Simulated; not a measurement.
**One crystal, many levels of theory: Lu2CCl2 (layers cut from the bulk crystal)**

Wanted: a ladder of band gaps for Lu2CCl2 (layers cut from the bulk crystal), cheapest first.

Main program and level: unnamed code; density functionals, hybrids and G0W0, plane waves, PAW.

Most raw output is cut from this account.

In doubt: one-shot GW on d or f shells is unsure (steps 6, 7), so the values of those runs are not to be relied on; masses and optical values from hybrid runs of this build are listed as unsure (step 7), which bears on the screening that GW takes from such a start.

### 1. The structure

The cell holds 5 atoms: 2 Cl, 2 Lu and 1 C. Cell: a = 3.531 Å, b = 3.531 Å, c = 35.200 Å, α = 90.0°, β = 90.0°, γ = 120.0°. It derives from Lu2CCl2. Vacuum lies along c.

The structure was relaxed with PBEsol-D3(BJ). At the settings of the band run the largest force is still 0.06 eV/Å. The runs that relaxed it are not among those shown. Spin-orbit coupling is left out unless a step names it. The default PAW set here is soft_2. Its files were made with PBE. The Coulomb interaction is cut off across the vacuum.

### 2. PBEsol on the 6×6×1 mesh

The cheap functional maps the bands first; the places of the edges decide which points the dearer methods must see.

This step: DFT, PBEsol, plane waves, PAW.

input.yaml

```yaml
crystal:
  lattice:
    - [3.5308224587, 0.0, 0.0]
    - [-1.7654112294, 3.0577819455, 0.0]
    - [0.0, 0.0, 35.2]
  atoms:
    - { symbol: Cl, position: [0.2762067727, 0.7237932273, 0.4147911811] }
    - { symbol: Lu, position: [0.9428734393, 0.0571265607, 0.4635571155] }
    - { symbol: C, position: [0.609540106, 0.390459894, 0.5] }
    - { symbol: Lu, position: [0.2762067727, 0.7237932273, 0.5364428845] }
    - { symbol: Cl, position: [0.9428734393, 0.0571265607, 0.5852088189] }
  periodic: [true, true, false]
kpoints:
  mp_grid: { grid: [6, 6, 1] }
  band_path:
    path:
      - [0, 0, 0]
      - [0.5, 0, 0]
      - [0.3333333333333, 0.3333333333333, 0]
      - [0, 0, 0]
    npoints: 10
hamiltonian:
  xc: pbesol
scf:
  occupations: { method: fermi_dirac, width: 0.02 }
  n_extra_bands: 5
output:
  eigenvalues: true
  forces: true
  stress: true
  write_density: true
  write_potential: true
  elf: true
  volumetric_format: npy
```

Launch:

```bash
$ dft run input.yaml --threads 4 --pin off --max-ram 17510MiB --backend cpu --events-out ev --progress --plain --runs-dir out
```

Run time: 5.6 s. Hardware: 4 threads of Arm Neoverse V2, shared host; peak memory 0.77 GiB.

This step gave:

```yaml
filled_bands: 34
gap: 0.7531 eV
valence_top_at: Γ
conduction_bottom_at: M
least_direct_gap: 0.8826 eV
cell_height: 35.2 Å
thickness_between_outer_atoms: 5.999 Å
ionisation_potential_top_face: 5.629 eV
electron_affinity_top_face: 4.876 eV
```

The gap is indirect, with the least direct gap 0.13 eV higher.

### 3. PBEsol+SOC on the 9×9×1 mesh

Spin-orbit coupling can split or shift the edges; a non-collinear run measures by how much.

This step: DFT, PBEsol with spin-orbit coupling, plane waves, PAW.

input.yaml, as its differences from that of step 2:

```diff
@@ -13,3 +13,3 @@
 kpoints:
-  mp_grid: { grid: [6, 6, 1] }
+  mp_grid: { grid: [9, 9, 1] }
   band_path:
@@ -25,3 +25,6 @@
   occupations: { method: fermi_dirac, width: 0.02 }
-  n_extra_bands: 5
+  n_extra_bands: 10
+magnetization:
+  noncollinear: true
+  spin_orbit: true
 output:
@@ -30,5 +33 @@
   stress: true
-  write_density: true
-  write_potential: true
-  elf: true
-  volumetric_format: npy
```

The job ended after 93 s (4 threads; peak memory 2.1 GiB; 6 min of CPU time).

This step gave:

* filled bands: 68
* gap: 0.7380 eV
* valence top at: Γ
* conduction bottom at: M
* least direct gap: 0.8552 eV
* cell height: 35.2 Å
* thickness between outer atoms: 5.999 Å
* ionisation potential (top face): 5.610 eV
* electron affinity (top face): 4.872 eV

The gap stands −0.02 eV against PBEsol.

### 4. HSE06 on the 6×6×1 mesh

HSE06 mixes in a quarter of exact exchange at short range. Exchange couples all pairs of k points, which makes a full band path dear, so levels are read on the mesh and at chosen points.

This step: DFT, HSE06, plane waves, PAW.

input.yaml

```yaml
crystal:
  lattice:
    - [3.5308224587, 0.0, 0.0]
    - [-1.7654112294, 3.0577819455, 0.0]
    - [0.0, 0.0, 35.2]
  atoms:
    - { symbol: Cl, position: [0.2762067727, 0.7237932273, 0.4147911811] }
    - { symbol: Lu, position: [0.9428734393, 0.0571265607, 0.4635571155] }
    - { symbol: C, position: [0.609540106, 0.390459894, 0.5] }
    - { symbol: Lu, position: [0.2762067727, 0.7237932273, 0.5364428845] }
    - { symbol: Cl, position: [0.9428734393, 0.0571265607, 0.5852088189] }
  periodic: [true, true, false]
kpoints:
  mp_grid: { grid: [6, 6, 1] }
  band_path:
    path: [[0.0, 0.0, 0.0], [0.5, 0.0, 0.0], [0.3333333333, 0.3333333333, 0.0]]
    npoints: 1
hamiltonian:
  xc: hse06
scf:
  occupations: { method: fixed }
  n_extra_bands: 5
  convergence: { dr2_threshold: 1.0e-10 }
output:
  eigenvalues: true
```

It took 1.8 min on 4 threads; peak memory 6 GiB; 6.9 min of CPU time.

Numbers from this step:

```
gap                             : 1.653 eV
valence top at                  : Γ
conduction bottom at            : M
least direct gap                : 1.798 eV
ionisation potential (top face) : 6.170 eV
electron affinity (top face)    : 4.517 eV
```

The gap stands +0.90 eV against PBEsol.

### 5. PBE0 on the 6×6×1 mesh

PBE0 keeps its quarter of exact exchange at all distances, which suits crystals with ε∞ near 4 best.

This step: DFT, PBE0, plane waves, PAW.

input.yaml, as its differences from that of step 4:

```diff
@@ -18,3 +18,3 @@
 hamiltonian:
-  xc: hse06
+  xc: pbe0
 scf:
@@ -22,3 +22,2 @@
   n_extra_bands: 5
-  convergence: { dr2_threshold: 1.0e-10 }
 output:
```

It took 94 s on 4 threads; peak memory 6 GiB; 5.9 min of CPU time.

This step gave:

```
gap                             : 2.336 eV
valence top at                  : Γ
conduction bottom at            : M
least direct gap                : 2.479 eV
ionisation potential (top face) : 6.531 eV
electron affinity (top face)    : 4.194 eV
```

The gap stands +1.58 eV against PBEsol.

### 6. G0W0@PBEsol, 6×6×1 mesh, 452 empty bands, screening to 65 eV

Now the one-shot GW correction: screening in the RPA, then the self-energy of the levels asked for.

This step: G0W0 on PBEsol, plane waves, PAW.

input.yaml, as its differences from that of step 5:

```diff
@@ -14,11 +14,12 @@
   mp_grid: { grid: [6, 6, 1] }
-  band_path:
-    path: [[0.0, 0.0, 0.0], [0.5, 0.0, 0.0], [0.3333333333, 0.3333333333, 0.0]]
-    npoints: 1
 hamiltonian:
-  xc: pbe0
+  xc: pbesol
 scf:
   occupations: { method: fixed }
-  n_extra_bands: 5
-output:
-  eigenvalues: true
+  convergence: { dr2_threshold: 1.0e-10 }
+gw:
+  n_empty_bands: 452
+  ecut_chi: 65.0
+  qp_bands: [v2, c2]
+  qp_kpoints: band_edges
+  screening: { model: contour_deformation }
```

Run time: 4 min. Hardware: 4 threads; peak memory 3.2 GiB.

This step gave:

- bands summed: 486
- plane waves in the screening matrix: 461
- G0W0 gap on the mesh: 1.541 eV
- k of the valence top: 0, 0, 0
- k of the conduction bottom: 0, -0.5, 0
- starting gap on the mesh: 0.7531 eV
- least direct G0W0 gap on the computed points: 1.617 eV

The gap on the mesh goes from 0.75 eV to 1.54 eV, a correction of +0.79 eV. Between the two edge states, bare exchange in place of the xc potential would open the gap by 6.69 eV, and correlation takes back 5.90 eV.

### 7. G0W0@HSE06, 6×6×1 mesh, 210 empty bands, screening to 39 eV

The same correction from a different start measures what one shot leaves open. Bands and cutoff are not those of the step before, so part of the change comes from them.

This step: G0W0 on HSE06, plane waves, PAW.

input.yaml, as its differences from that of step 6:

```diff
@@ -15,9 +15,8 @@
 hamiltonian:
-  xc: pbesol
+  xc: hse06
 scf:
   occupations: { method: fixed }
-  convergence: { dr2_threshold: 1.0e-10 }
 gw:
-  n_empty_bands: 452
-  ecut_chi: 65.0
+  n_empty_bands: 210
+  ecut_chi: 39.0
   qp_bands: [v2, c2]
```

It took 5.6 min on 4 threads; peak memory 8.8 GiB.

This step gave:

```
bands summed                                 : 244
plane waves in the screening matrix          : 197
G0W0 gap on the mesh                         : 2.088 eV
k of the valence top                         : 0, 0, 0
k of the conduction bottom                   : 0, -0.5, 0
starting gap on the mesh                     : 1.653 eV
least direct G0W0 gap on the computed points : 2.184 eV
```

Against the run with 6×6×1 mesh, 452 empty bands, screening to 65 eV on PBEsol, the gap moves by +0.55 eV, while the start moved by +0.90 eV.

### 8. The ladder

Times are wall times on 4 threads of Arm Neoverse V2, shared host, good to a factor of about two. G0W0 rows are gaps on the mesh, lowered by the amount that the mesh misses the start's edges, a rough step that assumes the same correction there, and left as they are where G0W0 moved an edge. Each GW time includes its own self-consistent start, and the row with a band path holds that path's cost.

```tsv
level	mesh	empty bands, cutoff	gap (eV)	least direct gap (eV)	time
PBEsol	6×6×1	-	0.75	0.88	5.6 s
PBEsol+SOC	9×9×1	-	0.74	0.86	93 s
HSE06	6×6×1	-	1.65	1.80	1.8 min
PBE0	6×6×1	-	2.34	2.48	94 s
G0W0@PBEsol	6×6×1	452, 65 eV	1.54	-	4 min
G0W0@HSE06	6×6×1	210, 39 eV	2.09	-	5.6 min
```

### 9. Summary of results

| Quantity | Value |
| --- | --- |
| PBEsol | 0.75 eV |
| PBEsol+SOC | 0.74 eV |
| HSE06 | 1.65 eV |
| PBE0 | 2.34 eV |
| G0W0@PBEsol | 1.54 eV (486 bands) |
| G0W0@HSE06 | 2.09 eV (244 bands) |
| how G0W0 is read | gap on the mesh, lowered by the amount that the mesh misses the start's edges, a rough step that assumes the same correction there |
| known limits | not at the basis limit; coarse mesh for a sheet; no spin-orbit coupling |

The lowest rung within 0.25 eV of G0W0@PBEsol is HSE06 (1.65 eV), though that yardstick moves with the start of G0W0. Of the functionals, HSE06 lies nearest G0W0@PBEsol (+0.11 eV), at 0.46 times its time. The G0W0 values span 0.55 eV over their starting points, which themselves span 0.90 eV; the highest and lowest are at different counts of bands, so the spread is not like for like. PBE0 lies 0.68 eV above HSE06, from the long-range exchange that HSE06 screens away. Spin-orbit coupling changes the PBEsol gap by −0.02 eV; only rows marked SOC hold it. The G0W0 rows differ in bands and cutoff, so their differences hold a basis part of either sign. Bands and cutoff are finite, so the gap is not at the basis limit. The miss can reach some tenths of an eV and take either sign; the mesh is an error of its own. Mesh or cutoff lie under what a gap needs, so these runs test behaviour and cost; their gaps are not to be quoted. The mesh in the plane is coarse for a sheet; gap and any exciton binding can still move on denser ones.

[Paths, hosts, dates, memory and timing lines, banners, echoed tables and standing remarks are left out of the program output.]

[Logs are printed without paths, hosts, clocks, repeated set-up lines and the standing remarks that a program may print on its own settings, such as how far it seeks lower states.]

[Runs of the session that timed out or met a known fault of the program may be left out.]

[Cells called generated may have been cut or substituted from an entry of the Crystallography Open Database or the Materials Project.]

[Hosts, paths, dates, database ids (printed as entryN), source tags and the programs' standing remarks are cut or masked in the printed files.]
